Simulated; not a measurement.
# N_S in ZnS (F-43m), charge 0, part 2 of 2

Aim: the structure, spin and electronic states of N_S in ZnS (F-43m) with charge 0. The model is a cell of 54 host atoms with 1 S taken out and 1 N put in.

Plane-wave PAW DFT, r2SCAN; relaxation and single points of a defect supercell.

So far: Set-up; Relaxation, r2SCAN.

## (2) Relaxation, r2SCAN (continued)

Level of this step: plane-wave PAW DFT, r2SCAN; relaxation of all atoms of a defect supercell; PAW set soft_1.

Step by step:

| step | energy less that of the first step (eV) | largest force component (eV/Å) |
| --- | --- | --- |
| 1 | 0.0000 | 1.3278 |
| 2 | -1.1834 | 0.8244 |
| 3 | -1.6318 | 0.5142 |
| 4 | -1.7610 | 0.3388 |
| 5 | -1.4848 | 1.9947 |
| 6 | -1.8131 | 0.1509 |
| 7 | -1.8165 | 0.1249 |
| 8 | -1.8169 | 0.1024 |
| 9 | -1.8204 | 0.0100 |
| 10 | -1.8204 | 0.0101 |
| 11 | -1.8204 | 0.0080 |

Relaxation step 5 was tried and not accepted.

The atoms that moved most (Å, from the sites as typed, ahead of the random displacement, the mean shift of all atoms taken out):

| atom | dx | dy | dz | length |
| --- | --- | --- | --- | --- |
| Zn35 | -0.208 | -0.214 | -0.210 | 0.365 |
| Zn17 | -0.214 | 0.222 | 0.195 | 0.365 |
| Zn33 | 0.188 | 0.224 | -0.217 | 0.364 |
| Zn29 | 0.192 | -0.225 | 0.201 | 0.358 |
| S46 | 0.029 | 0.040 | 0.041 | 0.064 |
| S8 | 0.041 | 0.041 | 0.026 | 0.064 |
| S4 | 0.041 | 0.017 | 0.041 | 0.060 |
| S6 | -0.011 | -0.039 | 0.041 | 0.058 |

The largest force component ends at 0.0080 eV/Å, within the tolerance of 0.02 eV/Å. The energy fell by 1.82 eV, counted from the randomly displaced start.

Neighbours of N10 at the end:

| atom | distance (Å) |
| --- | --- |
| Zn35 | 1.961 |
| Zn17 | 1.967 |
| Zn33 | 1.973 |
| Zn29 | 1.988 |
| S14 | 3.755 |
| S52 | 3.756 |
| S46 | 3.757 |
| S16 | 3.759 |
| S8 | 3.759 |
| S6 | 3.761 |
| S12 | 3.762 |
| S22 | 3.764 |
| S28 | 3.764 |
| S4 | 3.765 |
| S48 | 3.766 |
| S26 | 3.769 |

## (3) Single point on the relaxed structure

Defect states can disperse in a cell of this size, so the energy is taken again at a 2×2×2 shifted mesh, on the relaxed structure. This run also reports how far each state near the gap is spread, and the spin density at the nuclei.

The sampling is now a 2×2×2 shifted mesh.

Input file q0_M1.point/input.yaml:

```yaml
crystal:
  checkpoint: "../q0_M1.relax.run"
  host: checkpoint
basis:
  ecutwfc: 500
  xc_grid: 2
hamiltonian:
  xc: r2scan
  pseudopotentials: { kind: paw, paw: { folder: soft_1 } }
kpoints:
  mp_grid: { grid: [2, 2, 2], shift: [0.5, 0.5, 0.5] }
magnetization:
  spin_polarized: true
  initial_magnetization: 1
  spin_locking: { lock_magnetization: hard }
scf:
  occupations: { method: fermi_dirac, width: 0.01 }
  max_iter: 60
output:
  forces: true
  eigenvalues: true
  charged_corrections:
    epsilon: 6.09
    static_epsilon: 9.21
    defect_position: [0.25, 0.583333, 0.583333]
  eigenstates: { localisation: true }
  populations: true
  efg: {}
  band_densities: [{ bands: [v1, v1] }, { bands: [c1, c1] }]
  write_density: true
  write_potential: true
  volumetric_format: npy
checkpoint:
  read: "../q0_M1.relax.run"
  write: "../q0_M1.point.run"
  compress: false
  write_wavefunctions: false
  write_every: 100000
```

Launch:

```
$ dft run input.yaml --threads 4 --pin off --max-ram 15073MiB --backend cpu --events-out ev --progress --plain --runs-dir out
```

Numbers of over 12 decimals in the logs are rounded to 6 here.

Output:

```text
[...]
crystal.checkpoint: the structure is that of <dir>, a `relax` run, at its step 11: its result, under r2scan at a charge of 0 e; 54 atoms read, 0 with a starting moment; crystal.structure_sha256 for this input is
[...]
Crystal: 54 atoms, lattice volume = 1057.178 Å³
Basis set: ecut = 500 eV, 26813 PW (Γ), exchange–correlation on 180×180×180 points (8 copies of the dense FFT grid, shifted against one another)
Bands: 297, of which v1, the nominal top of the filled ones, is band 243 counted from 1 (242 counted from 0)
Symmetry: 1 space group operations
[...]
k-points: 4 of 8 (time reversal used)
[...]
Stability of the state it starts from, as read at its close in the collinear treatment: not read, because the mixer in use, unlike msr1, does not test its closes by its own steps (another_mixer); its run was given moments
Starting moments: Σ|m| = 1 μB on 54 of 54 sites; this step starts from the density that it was given
[...]
SCF iter  13: F=-113778.528450 eV  HF=-113778.528450 eV  |F-HF|=1.11e-9  |Δ(HF+E_count)|=   1.04e-8  Δρ=6.27e-7 (↑4.93e-7 ↓6.27e-7)  dr2=9.83e-9  dr2_τ=5.79e-11  dr2_m=3.15e-10  M=1.000 μB ∫|m|=1.158 μB  ethr=4.93e-12  ⟨swp⟩=7.6  Hψ=14256  notcnv=0
SCF 1 converged in 13 iterations: F = -113778.528450 eV  dr2 = 9.83e-9
[...]
this state was not tested for a lower state beside it, because the mixer in use, unlike msr1, does not test its closes by its own steps (another_mixer; see scf.mixing.algorithm and scf.lower_state_search)
SCF converged after 13 iterations
Magnetization: 1.0000 μB (243.0000 up, 242.0000 down)
Absolute magnetization: 1.1641 μB (∫|ρ↑−ρ↓|, with the PAW one-centre terms)
[...]
Per-site moments (μB) at R_I (Å): [(0.00250853, 0.959888), (0.023522, 0.962587), (0.00401835, 0.961407), [... 51 left out ...]
Free energy (F): -113778.528450 eV
[...]
Internal energy: -113778.524329 eV  (E = F + TS)
E sigma→0 (E₀):  -113778.526389 eV
Entropy (-TS):   -0.004121 eV (-0.076 meV/atom)
Fermi energy:    5.356789 (↑ 6.913395, ↓ 5.314162) eV
[...]
--- Forces (eV/Å), atoms counted from 1 ---
  atom   1  Zn     0.02854922     0.00926513     0.02448412
  atom   2  S     -0.01978156    -0.01938412    -0.01737427
  [... 1 atom left out ...]
  atom   4  S     -0.04305220    -0.01626592    -0.03937780
  [... 1 atom left out ...]
  atom   6  S     -0.06133952    -0.00373847    -0.02648738
  [... 1 atom left out ...]
  atom   8  S     -0.03829658    -0.00542659    -0.03805111
  [... 1 atom left out ...]
  atom  10  N     -0.07867579     0.09971726    -0.02124659
  [... 6 atoms left out ...]
  atom  17  Zn     0.05788888    -0.06655187     0.01506672
  [... 4 atoms left out ...]
  atom  22  S     -0.03717087     0.00068325    -0.04597902
  [... 6 atoms left out ...]
  atom  29  Zn     0.08321534     0.01599073     0.05132848
  [... 3 atoms left out ...]
  atom  33  Zn     0.05935812    -0.05464095     0.04242707
  [... 1 atom left out ...]
  atom  35  Zn     0.01715447     0.01769526     0.01646908
  [... 10 atoms left out ...]
  atom  46  S     -0.04176599     0.00312019    -0.02627057
  [... 8 atoms left out ...]
  max |Σ_I F_I| component: 4.12e-4 eV/Å
--- PAW observables at the nuclei: V_zz in 10²¹ V/m², potentials from the cell's mean, atoms counted from 1 ---
  [... 6 lines on atoms farther from the defect left out ...]
  atom   4  S  V_zz =    -1.621561   η = 0.8129   by run symmetry: allowed
            electrostatic potential = -1632.533786 V   contact ρ = 19866.302726 e/Å³   contact ρ_s (e/Å³): all electrons +0.048952, valence +0.041765
  [... 2 lines on atoms farther from the defect left out ...]
  atom   6  S  V_zz =    +1.924824   η = 0.7160   by run symmetry: allowed
[...]
atom   8  S  V_zz =    -1.669818   η = 0.7220   by run symmetry: allowed
[...]
atom  10  N  V_zz =    -1.058669   η = 0.4734   by run symmetry: allowed
[...]
atom  17  Zn V_zz =    -7.515866   η = 0.1517   by run symmetry: allowed
[...]
atom  22  S  V_zz =    +1.876815   η = 0.7026   by run symmetry: allowed
[...]
atom  29  Zn V_zz =    -6.774409   η = 0.1837   by run symmetry: allowed
[...]
atom  33  Zn V_zz =    -7.335066   η = 0.1851   by run symmetry: allowed
[...]
atom  35  Zn V_zz =    -8.318413   η = 0.0054   by run symmetry: allowed
[...]
atom  46  S  V_zz =    -1.681226   η = 0.7100   by run symmetry: allowed
[...]
--- Band table (eV; the first three rows and the last of 8) ---
[...]
[... further k-points left out ...]
--- Löwdin populations: 54 sites ---
  site symbol       q [e]    m [muB]
     0     Zn     10.6752     0.0004
     1      S      7.1140     0.0358
  [... 1 atom left out ...]
     3      S      7.1173     0.0349
  [... 1 atom left out ...]
     5      S      7.1123     0.0471
  [... 1 atom left out ...]
     7      S      7.1180     0.0330
  [... 1 atom left out ...]
     9      N      6.6203     0.1515
  [... 6 atoms left out ...]
    16     Zn     10.6652     0.0011
  [... 4 atoms left out ...]
    21      S      7.1132     0.0446
  [... 6 atoms left out ...]
    28     Zn     10.6678     0.0009
  [... 3 atoms left out ...]
    32     Zn     10.6660     0.0010
  [... 1 atom left out ...]
    34     Zn     10.6660     0.0011
  [... 10 atoms left out ...]
    45      S      7.1181     0.0324
  [... 8 atoms left out ...]
  spilling = 0.010453 (of n_electrons = 485.000000)
--- Band densities, each state counted as filled ---
  window                                       electrons  max residual (eV)  cut levels
  bands: [v1, v1]                    1.000000 + 1.000000             1.7e-4           0
  bands: [c1, c1]                    1.000000 + 1.000000             2.6e-4           0
```

The job ended after 8.7 min (4 threads of Arm Neoverse V2, shared host; peak memory 8.1 GiB; 34 min of CPU time).

Under r2SCAN at a 2×2×2 shifted mesh the largest force component on this structure is 0.10 eV/Å.

From eigenstates.tsv, first k-point; energies on the run's zero. The participation number counts the atoms that a state is spread over, of 54; bands count from 0.

| spin | band | energy (eV) | occupation | participation | largest share on | share |
| --- | --- | --- | --- | --- | --- | --- |
| down | 235 | 4.813 | 1.00 | 33.9 | S52 | 0.05 |
| down | 236 | 4.878 | 1.00 | 32.4 | N10 | 0.08 |
| down | 237 | 4.888 | 1.00 | 32.1 | N10 | 0.08 |
| down | 238 | 4.966 | 1.00 | 25.4 | N10 | 0.13 |
| down | 239 | 5.053 | 1.00 | 36.6 | N10 | 0.08 |
| down | 240 | 5.078 | 1.00 | 34.2 | N10 | 0.09 |
| down | 241 | 5.457 | 0.00 | 36.5 | N10 | 0.07 |
| down | 242 | 5.479 | 0.00 | 33.2 | N10 | 0.09 |
| down | 243 | 8.437 | 0.00 | 43.4 | N10 | 0.05 |
| down | 244 | 9.235 | 0.00 | 45.7 | Zn17 | 0.04 |
| down | 245 | 9.437 | 0.00 | 41.2 | Zn9 | 0.04 |
| up | 237 | 4.817 | 1.00 | 33.2 | N10 | 0.08 |
| up | 238 | 4.941 | 1.00 | 28.6 | N10 | 0.12 |
| up | 239 | 4.996 | 1.00 | 39.8 | N10 | 0.06 |
| up | 240 | 5.005 | 1.00 | 39.1 | N10 | 0.06 |
| up | 241 | 5.395 | 1.00 | 39.6 | N10 | 0.06 |
| up | 242 | 5.399 | 1.00 | 38.9 | N10 | 0.06 |
| up | 243 | 8.422 | 0.00 | 42.9 | N10 | 0.05 |
| up | 244 | 9.226 | 0.00 | 45.3 | Zn17 | 0.04 |
| up | 245 | 9.434 | 0.00 | 41.2 | Zn9 | 0.04 |
| up | 246 | 9.585 | 0.00 | 37.0 | Zn35 | 0.06 |
| up | 247 | 9.690 | 0.00 | 50.0 | Zn29 | 0.03 |

Löwdin populations of the atoms near the centre, and their excess over far atoms of the same element, which can also hold differences between inequivalent host sites (the log counts sites from 0):

| atom | distance from the centre (Å) | electrons | excess |
| --- | --- | --- | --- |
| N10 | 0.01 | 6.620 | - |
| Zn35 | 1.97 | 10.666 | -0.011 |
| Zn17 | 1.97 | 10.665 | -0.011 |
| Zn29 | 1.97 | 10.668 | -0.009 |
| Zn33 | 1.98 | 10.666 | -0.011 |
| S6 | 3.75 | 7.112 | -0.009 |
| S22 | 3.75 | 7.113 | -0.008 |
| S4 | 3.75 | 7.117 | -0.004 |

The largest moments in the atoms' spheres: N10 0.11, S14 0.03, S52 0.03, S6 0.03, S22 0.03, S16 0.03 μB.

Isotropic hyperfine couplings from the contact spin densities (Fermi contact term with core polarisation, no dipolar part), the largest:

| atom | isotope | distance from the centre (Å) | contact spin density (e/Å³) | A (MHz) |
| --- | --- | --- | --- | --- |
| Zn35 | 67Zn | 1.97 | -0.328 | -13.6 |
| Zn29 | 67Zn | 1.97 | -0.322 | -13.4 |
| Zn33 | 67Zn | 1.98 | -0.315 | -13.1 |
| Zn17 | 67Zn | 1.97 | -0.314 | -13.0 |
| N10 | 14N | 0.01 | 0.149 | 7.1 |
| Zn19 | 67Zn | 5.87 | -0.164 | -6.8 |
| Zn41 | 67Zn | 5.87 | -0.158 | -6.6 |
| Zn3 | 67Zn | 4.45 | -0.153 | -6.3 |
| Zn21 | 67Zn | 4.45 | -0.146 | -6.1 |
| Zn5 | 67Zn | 4.45 | -0.144 | -6.0 |

Spin density in the ac plane at fractional y = 0.583, through the centre, with atoms of S and N within 0.45 Å of it.

Ten even steps from '_' (-0.11 × 1e-2 e/Å³) to '@' (7.70 × 1e-2 e/Å³), each cell a mean:
```
____________....__________________..__________________....______
________________________________________________________________
__________________..__________________________________________..
__________________....______________________________________....
________________________________________________________________
________________________________________________________________
________________________________________________________________
____________..__________________________________________________
__________..++**::______________....__________________....______
____________==@@##--______________..____________________________
______________::%%@@--__________________..____________________..
________________::--::__________________....__________________..
________________________________________________________________
________________________________________________________________
________________________________________________________________
________________________________________________________________
____________..__________________....__________________....______
________________________________________________________________
__________________..____________________..____________________..
____________________..__________________....__________________..
________________________________________________________________
________________________________________________________________
________________________________________________________________
________________________________________________________________
```
Columns run along a (11.4 Å), rows up along c (11.4 Å). Atoms in or near the plane, at fractional coordinates: S at (0.25, 0.25), N at (0.25, 0.58), S at (0.25, 0.91), S at (0.58, 0.25), S at (0.58, 0.58), S at (0.58, 0.92), S at (0.92, 0.25), S at (0.92, 0.58), S at (0.92, 0.91).

Electrostatic potential energy in the ac plane at fractional y = 0.583, through the centre, with atoms of S and N within 0.45 Å of it. With pseudopotentials it is smooth inside the atoms' cores, unlike the true potential.

Values in eV, 13 rows by 16 columns, each cell a mean:
```
  2   3   1 -29 -20   2   3   5 -23 -27  -5   2   5  -9 -30 -13
  1   9   8 -14 -30  -9   9   9  -3 -26 -20   7  10   5 -22 -30
  5   9  10   9   3   4  10  11  10   6   3   8  10  10   8   2
-11  -5   9   9   0 -11   4   9   8   7  -4  -6   7   9   9   6
 -5 -17   2 -10  -5 -14  -7   5 -18 -16   1  -5   3  -6 -22  -5
  2   7   8 -15 -31   3   7   7 -15 -31 -17   7   8   0 -27 -31
  4  10  10   9   1   4  10  10   8  -2  -3   8  10  10   4  -6
 -3   7  10   9  -1 -22  -3   9  10   7  -1   1   9  10   9   3
-11  -2   3 -10  -2  -6  -5   5  -8  -4  -1 -11   3  -1  -7   2
  4   7   3 -29 -30  -3   8   7 -22 -30 -11   6   7  -8 -32 -24
  3  10  10   0 -17  -5   9  10   5 -15 -11   8  10   8  -9 -19
  4   9  10  10   6   3   8  10  10   8   3   6  10  10   9   4
-14   0   7   5   5 -10  -5   7   4   5  -4 -11   5   6   5   2
```
Columns run along a (11.4 Å; values clipped at the 3rd and 97th percentile), rows up along c (11.4 Å). Atoms in or near the plane, at fractional coordinates: S at (0.25, 0.25), N at (0.25, 0.58), S at (0.25, 0.91), S at (0.58, 0.25), S at (0.58, 0.58), S at (0.58, 0.92), S at (0.92, 0.25), S at (0.92, 0.58), S at (0.92, 0.91).

Valence density in the ac plane at fractional y = 0.583, through the centre, with atoms of S and N within 0.45 Å of it. It is the smooth field of the valence electrons, not physical close to the nuclei.

Ten even steps from '0' (0.0 e/Å³) to '9' (3.2 e/Å³), each cell a mean:
```
11101233221010012332110001123321
10000232132000012312310000132122
20000022122100001222320000012223
10000001232100000022321000001233
10000000111000000001110000000011
00000000000000000000010000000000
12100000012100000000011000000000
13421111113310011111012100111110
11221245421211013332111100133321
10000159962100012212310000122123
20000026983100001222320000012223
10000001332000000123320000001232
10000000011000000001110000000011
10000000012210000000010000000000
11000000013420000000011100000001
12100111111111011111012100111111
11101233321000013332111101133321
10000132122100012212310000132122
10000022223100001222320000012223
10000001232100000022210000001232
10000000011000000001110000000011
00000000000000000000000000000000
11000000001110000000011100000001
12100111101111011111012100111101
```
Columns run along a (11.4 Å), rows up along c (11.4 Å). Atoms in or near the plane, at fractional coordinates: S at (0.25, 0.25), N at (0.25, 0.58), S at (0.25, 0.91), S at (0.58, 0.25), S at (0.58, 0.58), S at (0.58, 0.92), S at (0.92, 0.25), S at (0.92, 0.58), S at (0.92, 0.91).

From the caveats of place-levels on the r2SCAN run of this state at a 2×2×2 shifted mesh, each cut to its opening words:

- charge 0 (1 μB): its moments are held at its close (magnetization.spin_locking), by a field of 0.043 eV a Bohr magneton, and its energy and levels are of the state that this [...]
- charge 0 (1 μB): flagged: stability check not made

## (4) What came out

```
charge                                                                 : 0
total moment                                                           : 1.00 μB, locked in the input
energy gained in the first finished relaxation of this state as set up : 1.82 eV, from the randomly displaced start
largest displacement from the ideal sites                              : 0.37 Å
neighbours of N10                                                      : Zn 1.96, Zn 1.97, Zn 1.97, Zn 1.99, S 3.75, S 3.76, S 3.76, S 3.76, S 3.76, S 3.76, S 3.76, S 3.76, S 3.76, S 3.77 Å
move of N10 off its site                                               : 0.01 Å
states at the filling edge                                             : filled in part
largest moment in an atom's sphere                                     : 0.11 μB on N10
```

**Reading.** At charge 0 the cell relaxes by 1.82 eV from its start (a figure that depends in part on that start) in its first finished relaxation; after the last one (r2SCAN) atoms stand up to 0.37 Å from the ideal sites. place-levels (r2SCAN) holds charge 0 at 1 μB, and puts (+1/0) at 0.00 eV (with band filling) and (0/−1) at 0.11 eV above the valence top, with a gap of 2.70 eV. The energy fell by 1.820 eV from the randomly displaced start; against the sites as typed, Zn35 ends farthest off, by 0.37 Å, once the mean shift is taken out. Under r2SCAN at a 2×2×2 shifted mesh, some levels at the filling edge are filled in part, under a smearing of 0.01 eV. Under r2SCAN the spin or a carrier reads as spread out; as far as it is, those hyperfine couplings shrink as the cell grows and aren't those of a centre alone. Limits: r2SCAN makes the gap too small and tends to spread out bound carriers.

[Logs are printed without paths, hosts, clocks, repeated set-up lines and the standing remarks that a program may print on its own settings, such as how far it seeks lower states.]

[Hosts, paths, dates, database ids (printed as entryN), source tags and the programs' standing remarks are cut or masked in the printed files.]

[A defect's name tells the site on which it was built; relaxed atoms can leave that site.]

[For some hosts the program warned that the k-mesh of the response run may be too coarse for force constants and the static dielectric constant; such warnings are not shown here.]
